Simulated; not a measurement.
# IrO2 (P4_2/mnm): electron–phonon coupling and resistivity, part 2 of 3

The plan: relax IrO2 (P4_2/mnm), check its phonons, and, if the lattice is stable, compute its Eliashberg function and ρ(T).

DFT PBE, scalar-relativistic, plane waves, PAW; PAW set soft_1.

So far. Step 2 (Relaxing cell and atoms): The largest force is now 1.3e-5 eV/Å and the largest stress component 0.0044 GPa. Step 3 (Tight relaxation): The largest force is now 1.9e-4 eV/Å and the largest stress component 0.0074 GPa, small enough for phonons. The relaxed cell has a = 4.529, c = 3.180 Å (conventional setting).

### Step 4. Resistivity: q 2×2×2, k 6×6×8, scattering 8×8×12

Phonons, couplings and the Boltzmann equation in one run.

input.yaml reads:

```yaml
crystal:
  lattice:
    - [4.5286086696, 0.0, 0.0]
    - [0.0, 4.5286086696, 0.0]
    - [0.0, 0.0, 3.1800389404]
  atoms:
    - { symbol: Ir, position: [0.0, 0.0, 0.0] }
    - { symbol: Ir, position: [0.5, 0.5, 0.5] }
    - { symbol: O, position: [0.3084402974, 0.3084402974, 0.0] }
    - { symbol: O, position: [0.1915597026, 0.8084402974, 0.5] }
    - { symbol: O, position: [0.6915597026, 0.6915597026, 0.0] }
    - { symbol: O, position: [0.8084402974, 0.1915597026, 0.5] }
kpoints:
  mp_grid: { grid: [6, 6, 8] }
hamiltonian:
  xc: pbe
  pseudopotentials: { kind: paw, paw: { folder: soft_1 } }
scf:
  occupations: { method: methfessel_paxton, width: 0.2 }
output:
  eigenvalues: true
phonons:
  method: dfpt
  qmesh: [2, 2, 2]
  temperatures: { t_max: 1000, t_step: 50 }
  qpath:
    path:
      - [[0.0, 0.0, 0.0], [0.0, 0.5, 0.0], [0.5, 0.5, 0.0], [0.0, 0.0, 0.0], [0.0, 0.0, 0.5], [0.0, 0.5, 0.5], [0.5, 0.5, 0.5], [0.0, 0.0, 0.5]]
      - [[0.0, 0.5, 0.0], [0.0, 0.5, 0.5]]
    npoints: 6
  electrical_resistivity:
    mesh: [8, 8, 12]
    temperatures: [20.0, 50.0, 80.0, 100.0, 150.0, 200.0, 273.0, 300.0, 400.0, 500.0, 600.0, 800.0]
  superconductivity: { mesh: [8, 8, 12] }
```

Run with:

```sh
dft run input.yaml --threads 16 --pin off --max-ram 92160MiB --backend cuda --events-out ev --progress --plain --runs-dir out --max-vram 78GiB
```

Numbers of over 12 decimals in the logs are rounded to 6 here.

Output:

```text
Warning: phonons: the dynamical matrix that this run interpolates holds no multipole term above the dipole-dipole one, and a site of this crystal is no centre of inversion, so its interpolated transverse optical and acoustic branches and sound speeds can stay off near Gamma, and the density of states and the thermodynamics with them. What a run solves at a wave vector of phonons.qpoints, Gamma apart, where the deck admits one, is free of this, and under fd what a larger phonons.supercell samples
[...]
Crystal: 6 atoms, lattice volume = 65.217 Å³
Basis set: ecut = 420 eV, 1251 PW (Γ), exchange–correlation on 64×64×48 points (8 copies of the dense FFT grid, shifted against one another)
Bands: 35, of which v1, the nominal top of the filled ones, is band 29 counted from 1 (28 counted from 0)
Symmetry: 16 space group operations
k-points: 50 of 288
[...]
SCF iter   1: F=—  HF=-26138.475051 eV  |F-HF|=—  |Δ(HF+E_count)|=         —  Δρ=9.11e-2  dr2=1.95e0  ethr=3.10e-3  ⟨swp⟩=5.1  Hψ=6331  notcnv=0
[...]
SCF iter   2: F=—  HF=-26138.326576 eV  |F-HF|=—  |Δ(HF+E_count)|=   1.48e-1  S|Δr|=    0.00e0  Δρ=5.00e-2  dr2=6.07e-1  ethr=3.10e-3  ⟨swp⟩=2.0  Hψ=2359  notcnv=0
[...]
SCF iter  11: F=-26138.311966 eV  HF=-26138.311966 eV  |F-HF|=3.64e-12  |Δ(HF+E_count)|=  4.73e-11  S|Δr|=    0.00e0  Δρ=6.38e-8  dr2=1.96e-12  ethr=1.00e-12  ⟨swp⟩=7.4  Hψ=8045  notcnv=0
the search or the solves at the SCF's close seem to have found levels that the self-consistency loop had missed (the run counts 1). By its estimate they hold under 1e-12 electrons; where the run keeps them, the occupations were computed again with them
SCF 1 converged in 11 iterations: F = -26138.311966 eV  dr2 = 1.96e-12
[...]
SCF iter   1: F=—  HF=-26138.311695 eV  |F-HF|=—  |Δ(HF+E_count)|=         —  Δρ=8.90e-7  dr2=3.25e-10  ethr=5.98e-8  ⟨swp⟩=3.9  Hψ=11363  notcnv=0
eigensolver tolerance schedule: the retry pair's looser diagonalisation over-reported the residual by 106734.09 of it (diagonalisation noise at an unbounded share of the residual, at the tolerance the schedule requests for it); recorded, not acted on — ethr = c·dr2/N_el stays at c = 1.0e-1
[...]
SCF iter   2: F=—  HF=-26138.311966 eV  |F-HF|=—  |Δ(HF+E_count)|=   2.71e-4  S|Δr|=    0.00e0  Δρ=1.33e-6  dr2=6.69e-10  ethr=1.00e-12  ⟨swp⟩=3.8  Hψ=4887  notcnv=0
[...]
SCF 2 converged in 5 iterations: F = -26138.311966 eV  dr2 = 8.02e-12
[...]
SCF 3 converged in 11 iterations: F = -26138.311966 eV  dr2 = 2.06e-12
[...]
SCF converged after 11 iterations
[...]
Hall coefficient in a weak field at 50 K (a third of the trace): 1.385e-10 m³/C (as a tensor it moves by 11.3 % between the two finest meshes); by each state's relaxation time: 1.434e-10 m³/C; by a constant relaxation time: 1.260e-10 m³/C
  mean free path at 80 K (of a tensor a third of its trace): 288 nm by what each carries, 239 by the Fermi surface alone
[...]
the resistivity times a path that all electrons share, by the Fermi surface of the deck's mesh alone (a third of the trace): 1.281e-15 Ω·m²
  not converged in the mesh (λ_tr; the resistivity at 20 K by 30.49 %; the resistivity at 50 K by 24.10 %; the resistivity at 80 K by 24.56 %; the resistivity at 100 K by 24.77 %; the resistivity at 150 K by 25.09 %; the resistivity at 200 K by 25.25 %; the resistivity at 273 K by 25.36 %; the resistivity at 300 K by 25.38 %; the resistivity at 400 K by 25.41 %; the resistivity at 500 K by 25.40 %; the resistivity at [...]
  vibrations of 8 cells: unjudged by the run; compare a larger repeat
  the changes of the potential over all sites missed a rigid shift's by 0.00 % (the site terms' by 0.00 %)
  between the force constants' wavevectors the phonons are obtained by Fourier interpolation alone: along a vector of fewer than three repeats the shortest translation of the supercell is 6.360 Å, and under 7.500 Å the phonon self-energy is left out by default: enlarge phonons.supercell (under dfpt, phonons.qmesh)
--- Superconductivity: potentials and phonons of a 2×2×2 supercell ---
           mesh         λ    ħω_log (meV)  μ* declared at (meV)
         8×8×12    0.1589          46.108               60.782
          4×4×6    0.1595          46.857               61.068
  λ by the species' shares of the modes' patterns: Ir 0.0459, O 0.1130
  with the Fermi level up to 91.2 meV (the hardest mode) off, states and modes as they are: density of states 1.4508 to 1.5420 /eV of one spin and cell, λ 0.1527 to 0.1703
  transition temperature on the deck's mesh (K), isotropic and anisotropic, restricted to the Fermi surface (FSR) and over the full bandwidth (FBW), and the last with the density of states resolved in a narrower window:
        μ*   McMillan   Allen–Dynes      iso. FSR      iso. FBW    aniso. FSR    aniso. FBW  narrow window
      0.08      0.000         0.000    none_found    none_found    none_found    none_found     none_found
      0.10      0.000         0.000    none_found    none_found    none_found    none_found     none_found
      0.12      0.000         0.000    none_found    none_found    none_found    none_found     none_found
      0.13      0.000         0.000    none_found    none_found    none_found    none_found     none_found
      0.14      0.000         0.000    none_found    none_found    none_found    none_found     none_found
      0.16          -             -    none_found    none_found    none_found    none_found     none_found
      0.20          -             -    none_found    none_found    none_found    none_found     none_found
  none_found: no transition down to 0.1 K
  isotope coefficients −∂ln Tc/∂ln M under μ* = 0.13, the force constants as they are, of the isotropic transitions restricted to the Fermi surface and over the full bandwidth: Ir - and -, O - and -
  converged in the mesh: between neighbouring meshes, the two finest first, λ moves by 0.38 % and the anisotropic transition temperature over the full bandwidth at μ* = 0.13 by nothing (neither mesh has one); converged means that the two finest part by at most 2.00 % and 5.00 %
  vibrations of 8 cells: unjudged by the run; compare a larger repeat
[...]
```

Elapsed: 24 s, on 1 × NVIDIA GB200 with 16 threads of Arm Neoverse V2, shared host; peak memory 1.8 GiB; 4 min of CPU time.

The column dr2 measures how far the density is from self-consistency, as an energy; F and HF (Harris–Foulkes) agree once it is small.

Numbers from this step:

- zero point energy: 0.4670 eV/cell
- share of imaginary modes in the plain interpolation between solved wavevectors: 0
- highest frequency, solved or plainly interpolated: 735.4 cm⁻¹
- Debye temperature (second moment): 876 K
- resistivity at 300 K: 10.01 μΩ cm, mean of the axes
- coupling constant λ: 0.1589
- density of states at the Fermi level: 1.487 states/eV a spin and cell
- log mean phonon energy ħω_log: 46.11 meV
- transport coupling constant λ_tr: 0.1759, 0.1759, 0.167 (xx, yy, zz)
- Drude plasma energy: 4.007, 4.007, 3.089 eV (xx, yy, zz)
- resistivity times mean free path: 11.14, 11.14, 16.14 × 10⁻¹⁶ Ω m² (xx, yy, zz)
- second-moment phonon energy ħω₂: 60.78 meV

The Eliashberg function α²F has structure finer than the step of the table below, so its rows give means over 2 meV, whole bins alone (the curve runs from 0.356 to 90.8 meV). Peaks (meV: height): α²F 22.4: 0.0508, 44.5: 0.0635, 70.9: 0.170, 77.3: 0.303, 85.8: 0.204, 87.3: 0.338; α²F tr 45.9: 0.0618, 70.9: 0.175, 77.3: 0.306, 85.8: 0.188, 87.3: 0.422.

Table of Eliashberg function α²F by phonon energy; means over each step:

```
phonon energy (meV)      α²F   α²F tr
                  2   1.3e-5        0
                  4   3.5e-4   1.3e-4
                  6  0.00114   5.9e-4
                  8  0.00216  0.00162
                 10  0.00392  0.00349
                 12  0.00671  0.00663
                 14  0.00971   0.0105
                 16   0.0128   0.0149
                 18   0.0205   0.0242
                 20   0.0325   0.0377
                 22   0.0474   0.0497
                 24   0.0304   0.0341
                 26   0.0186   0.0223
                 28   0.0115   0.0143
                 30   0.0135   0.0150
                 32   0.0204   0.0207
                 34   0.0323   0.0300
                 36   0.0391   0.0391
                 38   0.0407   0.0415
                 40   0.0232   0.0241
                 42   0.0363   0.0384
                 44   0.0533   0.0542
                 46   0.0518   0.0544
                 48   0.0181   0.0162
                 50   7.6e-5   3.8e-5
                 52        0        0
                 54        0        0
                 56        0        0
                 58        0        0
                 60        0        0
                 62        0        0
                 64  0.00247  0.00158
                 66   0.0636   0.0500
                 68    0.130    0.127
                 70    0.154    0.167
                 72    0.145    0.145
                 74   0.0229   0.0272
                 76    0.105    0.116
                 78    0.253    0.267
                 80    0.147    0.168
                 82   0.0813    0.100
                 84   0.0586   0.0792
                 86    0.159    0.173
                 88    0.203    0.270
```

By its own test the run is not converged in the mesh. λ = 0.159 and 10.0 μΩ cm at 300 K. The run's own test puts 25 % between its two finest meshes on the component of the resistivity at 300 K that moves most, so it is not converged.

### Step 5. Coupling and resistivity: q 2×2×3, k 6×6×9, scattering 12×12×12

The next rung changes the q mesh, which sets the reach of the force constants and couplings; the k mesh of the density and its response; the scattering mesh, which samples the Fermi surface; the phonon self-energy between the q points, now taken in.

Changes to input.yaml since step 4:

```diff
@@ -13,3 +13,3 @@
 kpoints:
-  mp_grid: { grid: [6, 6, 8] }
+  mp_grid: { grid: [6, 6, 9] }
 hamiltonian:
@@ -23,3 +23,3 @@
   method: dfpt
-  qmesh: [2, 2, 2]
+  qmesh: [2, 2, 3]
   temperatures: { t_max: 1000, t_step: 50 }
@@ -31,4 +31,4 @@
   electrical_resistivity:
-    mesh: [8, 8, 12]
+    mesh: [12, 12, 12]
     temperatures: [20.0, 50.0, 80.0, 100.0, 150.0, 200.0, 273.0, 300.0, 400.0, 500.0, 600.0, 800.0]
-  superconductivity: { mesh: [8, 8, 12] }
+  superconductivity: { mesh: [12, 12, 12] }
```

Output:

```text
[...]
Crystal: 6 atoms, lattice volume = 65.217 Å³
Basis set: ecut = 420 eV, 1251 PW (Γ), exchange–correlation on 64×64×48 points (8 copies of the dense FFT grid, shifted against one another)
Bands: 35, of which v1, the nominal top of the filled ones, is band 29 counted from 1 (28 counted from 0)
Symmetry: 16 space group operations
k-points: 50 of 324
[...]
0.13      0.000         0.000    none_found    none_found    none_found    none_found     none_found
      0.14      0.000         0.000    none_found    none_found    none_found    none_found     none_found
      0.16          -             -    none_found    none_found    none_found    none_found     none_found
      0.20          -             -    none_found    none_found    none_found    none_found     none_found
  none_found: no transition down to 0.1 K
[...]
vibrations of 12 cells: unjudged by the run; compare a larger repeat
[...]
[key lines of the parts left out:]
SCF converged after 11 iterations
```

It took 46 s on 1 × NVIDIA GB200 with 16 threads; peak memory 3.1 GiB; 7.3 min of CPU time.

Numbers from this step:

- zero point energy: 0.4658 eV/cell
- highest frequency, solved or plainly interpolated: 731.9 cm⁻¹
- Debye temperature (second moment): 873 K
- resistivity at 300 K: 9.755 μΩ cm, mean of the axes
- coupling constant λ: 0.1576
- density of states at the Fermi level: 1.492 states/eV a spin and cell
- log mean phonon energy ħω_log: 46.45 meV
- transport coupling constant λ_tr: 0.1726, 0.1726, 0.1649 (xx, yy, zz)
- Drude plasma energy: 4.056, 4.056, 3.055 eV (xx, yy, zz)
- resistivity times mean free path: 10.91, 10.91, 16.42 × 10⁻¹⁶ Ω m² (xx, yy, zz)
- second-moment phonon energy ħω₂: 60.93 meV

Resistivity, by row:

```
T (K)  ρ_xx (μΩ cm)      ρ_yy      ρ_zz  ρ by Ziman's lowest order, mean  ρ by relaxation times, mean  within 2 % of the coarser mesh
   20      0.002274  0.002274  0.002277                         0.004018                     0.004538                              no
   50       0.09404   0.09404     0.147                           0.1688                       0.1276                              no
   80        0.4248    0.4248    0.6795                           0.6571                       0.5205                              no
  100        0.7685    0.7685     1.232                            1.126                       0.9182                              no
  150         1.966     1.966     3.198                            2.756                        2.317                              no
  200         3.625     3.625     5.988                            4.994                         4.27                              no
  273         6.707     6.707      11.2                            8.939                        7.861                              no
  300          7.97      7.97     13.32                             10.5                        9.316                              no
  400         12.86     12.86      21.5                            16.43                        14.91                              no
  500         17.82     17.82     29.67                             22.4                        20.53                              no
  600         22.74     22.74     37.71                            28.34                        26.09                              no
  800         32.56     32.56     53.44                            40.24                        37.12                              no
```

By its own test the run is not converged in the mesh. λ = 0.158 and 9.76 μΩ cm at 300 K, against 0.159 and 10.0 in the run with q 2×2×2, k 6×6×8, scattering 8×8×12 (-0.8 % and -2.5 %). The run's own test puts 19 % between its two finest meshes on the component of the resistivity at 300 K that moves most, more than that change.

### Step 6. Resistivity: q 3×3×4, k 9×9×12, scattering 12×12×16

The next rung changes the q mesh, which sets the reach of the force constants and couplings; the k mesh of the density and its response; the scattering mesh, which samples the Fermi surface.

Changes to input.yaml since step 5:

```diff
@@ -13,3 +13,3 @@
 kpoints:
-  mp_grid: { grid: [6, 6, 9] }
+  mp_grid: { grid: [9, 9, 12] }
 hamiltonian:
@@ -23,3 +23,3 @@
   method: dfpt
-  qmesh: [2, 2, 3]
+  qmesh: [3, 3, 4]
   temperatures: { t_max: 1000, t_step: 50 }
@@ -31,4 +31,4 @@
   electrical_resistivity:
-    mesh: [12, 12, 12]
+    mesh: [12, 12, 16]
     temperatures: [20.0, 50.0, 80.0, 100.0, 150.0, 200.0, 273.0, 300.0, 400.0, 500.0, 600.0, 800.0]
-  superconductivity: { mesh: [12, 12, 12] }
+  superconductivity: { mesh: [12, 12, 16] }
```

Output:

```text
[...]
Crystal: 6 atoms, lattice volume = 65.217 Å³
Basis set: ecut = 420 eV, 1251 PW (Γ), exchange–correlation on 64×64×48 points (8 copies of the dense FFT grid, shifted against one another)
Bands: 35, of which v1, the nominal top of the filled ones, is band 29 counted from 1 (28 counted from 0)
Symmetry: 16 space group operations
k-points: 105 of 972
[...]
0.13      0.000         0.000    none_found    none_found    none_found    none_found     none_found
      0.14      0.000         0.000    none_found    none_found    none_found    none_found     none_found
      0.16          -             -    none_found    none_found    none_found    none_found     none_found
      0.20          -             -    none_found    none_found    none_found    none_found     none_found
  none_found: no transition down to 0.1 K
[...]
vibrations of 36 cells: unjudged by the run; compare a larger repeat
[...]
[key lines of the parts left out:]
SCF converged after 11 iterations
```

It took 1.7 min on 1 × NVIDIA GB200 with 16 threads; peak memory 5.6 GiB; 12 min of CPU time.

Numbers from this step:

```
zero point energy                    : 0.4655 eV/cell
resistivity at 300 K                 : 9.629 μΩ cm, mean of the axes
coupling constant λ                  : 0.159
density of states at the Fermi level : 1.502 states/eV a spin and cell
log mean phonon energy ħω_log        : 46.02 meV
transport coupling constant λ_tr     : 0.1731, 0.1731, 0.1646 (xx, yy, zz)
Drude plasma energy                  : 4.067, 4.067, 3.091 eV (xx, yy, zz)
resistivity times mean free path     : 10.9, 10.9, 15.89 × 10⁻¹⁶ Ω m² (xx, yy, zz)
second-moment phonon energy ħω₂      : 60.74 meV
```

Solved on the 3×3×4 mesh alone; all other wavevectors are interpolated. The phonon branches at the labelled points (cm⁻¹):

```
    point  branch 1  branch 2  branch 3  branch 4  branch 15  branch 16  branch 17  branch 18
        Γ         0         0         0       175        696        708        711        711
  halfway        59        77        93       164        696        697        706        711
        X       122       122       141       141        693        693        704        704
  halfway       113       113       124       124        700        700        708        708
        M        96        96       126       126        707        707        712        712
  halfway        48        83       151       154        693        702        708        710
        Γ         0         0         0       175        696        708        711        711
  halfway        88        88       184       220        660        660        709        718
        Z       168       168       188       188        623        623        730        730
  halfway       174       174       187       187        632        632        731        731
        R       176       176       190       190        638        638        732        732
  halfway       175       175       181       181        628        628        732        732
        A       171       171       175       175        621        621        732        732
  halfway       176       176       180       184        629        636        731        732
        Z       168       168       188       188        623        623        730        730
jump to X       122       122       141       141        693        693        704        704
  halfway       142       142       168       168        663        663        710        710
        R       176       176       190       190        638        638        732        732
```

By its own test the run is not converged in the mesh. λ = 0.159 and 9.63 μΩ cm at 300 K, against 0.158 and 9.76 in the run with q 2×2×3, k 6×6×9, scattering 12×12×12 (+0.9 % and -1.3 %). The run's own test puts 8 % between its two finest meshes on the component of the resistivity at 300 K that moves most, more than that change.

[end of part 2 of 3]

[Logs are printed without paths, hosts, clocks, repeated set-up lines and the standing remarks that a program may print on its own settings, such as how far it seeks lower states.]

[Hosts, paths, dates, database ids (printed as entryN), source tags and the programs' standing remarks are cut or masked in the printed files.]
